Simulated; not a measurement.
# The interstitial Na_i (void) in ZrO2 (P2_1/c) at charge +1, part 2 of 2

How does the lattice of ZrO2 (P2_1/c) respond to Na_i (void) at charge +1, and which states lie at the filling edge? The model is a cell of 96 host atoms with 1 Na put in.

Plane-wave PAW DFT, r2SCAN; relaxation and single points of a defect supercell at fixed charge in a uniform background.

So far: The starting structure; Geometry, r2SCAN.

## (3) Single point on the relaxed structure

Level of this step: plane-wave PAW DFT, r2SCAN; single point of a charged defect supercell on the structure relaxed with r2SCAN; PAW set soft_1.

Defect states can disperse in a cell of this size, so the energy is taken again at a 2×2×2 shifted mesh, on the relaxed structure. This run also reports how far each state near the gap is spread.

The sampling is now a 2×2×2 shifted mesh.

Contents of qp1.point/input.yaml:

```yaml
crystal:
  checkpoint: "../qp1.relax.run"
  host: checkpoint
total_charge: 1
basis:
  ecutwfc: 500
  xc_grid: 2
hamiltonian:
  xc: r2scan
  pseudopotentials: { kind: paw, paw: { folder: soft_1 } }
kpoints:
  mp_grid: { grid: [2, 2, 2], shift: [0.5, 0.5, 0.5] }
scf:
  occupations: { method: fermi_dirac, width: 0.01 }
  max_iter: 100
output:
  forces: true
  eigenvalues: true
  charged_corrections:
    epsilon: [[5.41, 0.0, 0.17], [0.0, 5.46, 0.0], [0.17, 0.0, 5.06]]
    static_epsilon: [[24.57, 0.0, 1.56], [0.0, 22.75, 0.0], [1.56, 0.0, 17.9]]
    defect_position: [0.042245, 0.490765, 0.254874]
  eigenstates: { localisation: true }
  populations: true
  band_densities: [{ bands: [v1, v1] }, { bands: [c1, c1] }]
  write_density: true
  write_potential: true
  volumetric_format: npy
checkpoint:
  read: "../qp1.relax.run"
  write: "../qp1.point.run"
  compress: false
  write_wavefunctions: false
  write_every: 100000
```

Run with:

```
$ dft run input.yaml --threads 4 --pin off --max-ram 15073MiB --backend cpu --events-out ev --progress --plain --runs-dir out
```

Numbers of over 12 decimals in the logs are rounded to 6 here.

Output:

```text
[...]
crystal.checkpoint: the structure is that of <dir>, a `relax` run, at its step 6: its result, under r2scan at a charge of 1 e; 97 atoms read, 0 with a starting moment; crystal.structure_sha256 for this input is
[...]
Crystal: 97 atoms, lattice volume = 1132.759 Å³
Basis set: ecut = 500 eV, 28759 PW (Γ), exchange–correlation on 160×160×160 points (8 copies of the dense FFT grid, shifted against one another)
Bands: 485, of which v1, the nominal top of the filled ones, is band 388 counted from 1 (387 counted from 0)
Symmetry: 1 space group operations
[...]
k-points: 4 of 8 (time reversal used)
[...]
Stability of the state it starts from, as read at its close in the unpolarized treatment: not read negative (Ritz values of 1 − χ₀K, real part plus size of imaginary part, from 0.99 to 1.5, by its mixing steps under no symmetry)
[...]
SCF iter   4: F=-172324.362692 eV  HF=-172324.362692 eV  |F-HF|=9.17e-9  |Δ(HF+E_count)|=   1.12e-8  Δρ=1.74e-6  dr2=1.91e-8  dr2_τ=2.12e-9  ethr=1.29e-11  ⟨swp⟩=10.8  Hψ=12280  notcnv=0
SCF 1 converged in 4 iterations: F = -172324.362692 eV  dr2 = 1.91e-8
[...]
SCF converged after 4 iterations
Free energy (F): -172324.362692 eV
[...]
Internal energy: -172324.362692 eV  (E = F + TS)
E sigma→0 (E₀):  -172324.362692 eV
Fermi energy:    12.214833 eV
[...]
--- Forces (eV/Å), atoms counted from 1 ---
  atom   1  Zr    -0.00157229     0.00088420    -0.00322169
  atom   2  Zr    -0.00415916     0.00360345     0.00361842
  [... 5 atoms left out ...]
  atom   8  O     -0.00077344     0.00150721     0.00277213
  [... 18 atoms left out ...]
  atom  27  Zr     0.00138082    -0.00453455    -0.00494534
  atom  28  Zr    -0.00036821     0.00016138     0.00067002
  atom  29  O      0.00069141     0.00374183     0.00401979
  atom  30  O      0.00382977    -0.00057509     0.00009275
  [... 2 atoms left out ...]
  atom  33  O      0.00098611     0.00211667    -0.00382408
  [... 15 atoms left out ...]
  atom  49  Zr     0.00102284     0.00607592    -0.00385802
  [... 9 atoms left out ...]
  atom  59  O     -0.00383784    -0.00144280    -0.00007125
  atom  60  O      0.00602688    -0.00440065    -0.00155990
  [... 36 atoms left out ...]
  atom  97  Na    -0.00239894     0.00153089     0.00135229
  max |Σ_I F_I| component: 5.59e-4 eV/Å
[...]
F Makov-Payne    = n/a  (the rows are of the electrons' constant alone; dft place-levels tells what screens the charge)
[...]
--- Band table (eV) ---
[...]
[... further k-points left out ...]
--- Löwdin populations: 97 sites ---
  site symbol       q [e]
     0     Zr     10.4479
     1     Zr     10.4349
  [... 5 atoms left out ...]
     7      O      6.8052
  [... 18 atoms left out ...]
    26     Zr     10.4475
    27     Zr     10.5123
    28      O      6.7797
    29      O      6.7630
  [... 2 atoms left out ...]
    32      O      6.7667
  [... 15 atoms left out ...]
    48     Zr     10.4803
  [... 9 atoms left out ...]
    58      O      6.7859
    59      O      6.7650
  [... 36 atoms left out ...]
    96     Na      8.2533
  spilling = 0.004124 (of n_electrons = 776.000000)
--- Band densities, each state counted as filled ---
  window                                       electrons  max residual (eV)  cut levels
  bands: [v1, v1]                               2.000000             3.4e-9           0
  bands: [c1, c1]                               2.000000             1.1e-4           0
```

It took 5.3 min on 4 threads of Arm Neoverse V1, shared host; peak memory 11 GiB; 21 min of CPU time.

Under r2SCAN at a 2×2×2 shifted mesh the largest force component on this structure is 0.01 eV/Å.

States next to the filling edge at the first k-point, on the run's own zero (eigenstates.tsv). The participation number counts the atoms that a state is spread over, of 97; bands count from 0.

```csv
spin,band,energy (eV),occupation,participation,largest share on,share
both,382,9.705,2.00,50.3,O6,0.04
both,383,9.739,2.00,43.1,O30,0.07
both,384,9.810,2.00,62.9,O30,0.04
both,385,9.845,2.00,42.2,O60,0.05
both,386,10.007,2.00,24.6,O65,0.06
both,387,10.041,2.00,24.7,O17,0.06
both,388,14.405,0.00,57.4,Zr49,0.05
both,389,14.502,0.00,59.9,Zr28,0.05
both,390,14.615,0.00,57.5,Zr49,0.05
both,391,14.693,0.00,36.6,Zr28,0.11
both,392,14.742,0.00,41.8,Zr49,0.07
```

Under r2SCAN at the first k-point of a 2×2×2 shifted mesh, the highest filled state is spread over 25 of 97 atoms, and the lowest empty one, 4.36 eV above it, is spread over 57 of 97 atoms.

Valence electrons by atom (Löwdin), nearest atoms first, with the excess over far atoms of the same element, which can also hold differences between inequivalent host sites (the log counts sites from 0):

```csv
atom,distance from the centre (Å),electrons,excess
Na97,0.30,8.253,-
O30,2.02,6.763,0.045
O60,2.03,6.765,0.047
O29,2.17,6.780,0.062
O59,2.17,6.786,0.068
O8,2.27,6.805,0.087
Zr28,2.30,10.512,0.076
O33,2.74,6.767,0.049
```

Smooth density of the highest filled band in the ac plane at fractional y = 0.491, through the centre, with atoms of Zr and Na within 0.45 Å of it.

Ten steps, logarithmic in the rise over the least value, from '0' (0.00 × 1e-2 Å⁻³) to '9' (2.30 × 1e-2 Å⁻³), each cell a mean:
```
12332000000000011110000000100
45542000000110133310000111101
56542100000111233310000111113
34421000001110112100000121111
00000000000000000000000000110
00000000000000000000000000000
00000000000000000000000000000
42101000000011100000000012345
64222200001234321110000124688
63111100001355410010000135799
20111100001233200000000024676
01110000000111000000000012321
24431000000000012210000121001
56642000000100134310000112113
56541000001100234310001221224
33310000001100122100000121112
01200000000000000000000000000
03300000000000000000000000000
11000000000000000000000000111
42000000000011100000000012345
74100110001234420010000124688
74101110001356420000000135899
51012100001344200000000025788
00012100000111000000000013553
```
Columns run along a (10.3 Å), rows up along c (10.7 Å). Atoms in or near the plane, at fractional coordinates: Zr at (0.36, 0.39), Zr at (0.37, 0.89), Zr at (0.15, 0.09), Zr at (0.14, 0.60), Zr at (0.85, 0.41), Zr at (0.86, 0.90), Zr at (0.64, 0.11), Zr at (0.63, 0.61), Na at (0.06, 0.28).

Smooth density of the lowest empty band in the ac plane at fractional y = 0.491, through the centre, with atoms of Zr and Na within 0.45 Å of it.

Ten steps, logarithmic in the rise over the least value, from '_' (0.01 × 1e-2 Å⁻³) to '@' (3.95 × 1e-2 Å⁻³), each cell a mean:
```
::........::::::--====::..::....__..::::....--++++==..::::
--::..____..::==**##++==++++==::..____....--**##**++++**++
--..____..::--++##%%**++##**==::______..--==##%%**++****++
::______..::--++****==++++++--..____..::--==++++--++**++==
______....::::::::..--====--..______..........__::====--::
____..::::....______::::::..______......________::::::..__
__..::----..______........____..::::::..____......::..____
..::======..::::::::....____..::--====..--==--::::..______
--========++**++--::..____..::======++++##**++--::..____..
--====++++****++--::..____::--====++****##**==--::____..::
::::::====++==--::............::::--==++++==--::::........
____..--==--::..::----::..________::----::::--++++--..____
::....::::..__::++****--__..............::==##%%##==::==--
==::______..::++##%%##++====--::..____::==##@@@@%%######**
==..____..::--++####****##**==::____::--++##@@%%####@@%%**
--______::::--==++==++####**--..__..::====++++==++%%%%##++
....--............__==++++==::____::----::::....==****++==
__--==::__________..--==--::____::::--::..____..--==++==::
__....::::....____::::--::____..--==--::______::--==----..
..::====--::..::------::..__..--==++==....::----------..__
::==++++++--++**++==--::____::==++++++++****++==--::..____
--==++**%%**%%##++==::..__::----==++##**##**++--::..__..::
::----**##**##**==::..__........::====**##++--..........::
____..----==++==::..::::..________..--====::..::----::..__
```
Columns run along a (10.3 Å), rows up along c (10.7 Å). Atoms in or near the plane, at fractional coordinates: Zr at (0.36, 0.39), Zr at (0.37, 0.89), Zr at (0.15, 0.09), Zr at (0.14, 0.60), Zr at (0.85, 0.41), Zr at (0.86, 0.90), Zr at (0.64, 0.11), Zr at (0.63, 0.61), Na at (0.06, 0.28).

Electrostatic potential energy in the ac plane at fractional y = 0.491, through the centre, with atoms of Zr and Na within 0.45 Å of it. With pseudopotentials it is smooth inside the atoms' cores, unlike the true potential.

Ten even steps from '0' (-48 eV) to '9' (17 eV), each cell a mean:
```
99988899875468999999998743468
99999998620026899999997300048
99999998400015899999986100048
99999998510137999999987311369
99999999865679999999998766789
99999999988899999999999999999
99988899999999999888899999999
98754578999999998644689999999
97410158999999985100368999999
86200158999999984100378999999
87422478999999986323689999999
98767899998889998777899887889
99999999864458999999997522478
99999998620026899999985100158
99999997400016899999984000268
87689998510147999999986322588
40048998865689999999998777888
30048999998999999999999999998
75578899999999999888899999999
98877788999999998644689999999
98742247899999986200268999999
98410037899999984100268999999
98410158999999986323689999999
98754678998889998767899988889
```
Columns run along a (10.3 Å; values clipped at the 3rd and 97th percentile), rows up along c (10.7 Å). Atoms in or near the plane, at fractional coordinates: Zr at (0.36, 0.39), Zr at (0.37, 0.89), Zr at (0.15, 0.09), Zr at (0.14, 0.60), Zr at (0.85, 0.41), Zr at (0.86, 0.90), Zr at (0.64, 0.11), Zr at (0.63, 0.61), Na at (0.06, 0.28).

From the caveats of place-levels on the r2SCAN run of this state at a 2×2×2 shifted mesh, each cut to its opening words:

- charge +1: it parts from the run at its places by a charge that spreads by about 4.1 Å along one vector (1.8 Å or more is wide), by its potential at epsilon [[5.41, 0, [...]

## (4) What came out

- charge: +1
- total moment: none, the run has no spin polarisation
- energy gained in the first finished relaxation of this state as set up: 4.16 eV, from the start as set up
- largest displacement from the places given at the start: 0.30 Å
- neighbours of Na97: O 2.05, O 2.05, O 2.16, O 2.23, O 2.25, Zr 2.46 Å
- highest filled state at the first k-point: spread over 25 of 97 atoms
- lowest empty state at the first k-point: 4.36 eV above it, spread over 57 of 97 atoms

At charge +1 the cell relaxes by 4.16 eV from its start (a figure that depends in part on that start) in its first finished relaxation; after the last one (r2SCAN) atoms stand up to 0.30 Å from the places given at the start; at the first k-point the highest filled state is spread over 25 of 97 atoms and the lowest empty one lies 4.36 eV above it. place-levels (r2SCAN) holds charge +1 at 0 μB, and puts (+1/0) at 4.15 eV above the valence top, with a gap of 4.16 eV. The energy fell by 4.162 eV from the randomly displaced start; against the sites as typed, Na97 ends farthest off, by 0.30 Å, once the mean shift is taken out. Against a neutral run at the same places, place-levels reads the difference in charge as wide (4.14 Å where it is widest against the cell, wide from 1.76 Å); the carrier so read can be that of either run. What this leaves open: r2SCAN makes the gap too small and tends to spread out bound carriers.

[Logs are printed without paths, hosts, clocks, repeated set-up lines and the standing remarks that a program may print on its own settings, such as how far it seeks lower states.]

[Hosts, paths, dates, database ids (printed as entryN), source tags and the programs' standing remarks are cut or masked in the printed files.]

[A defect's name tells the site on which it was built; relaxed atoms can leave that site.]

[For some hosts the program warned that the k-mesh of the response run may be too coarse for force constants and the static dielectric constant; such warnings are not shown here.]
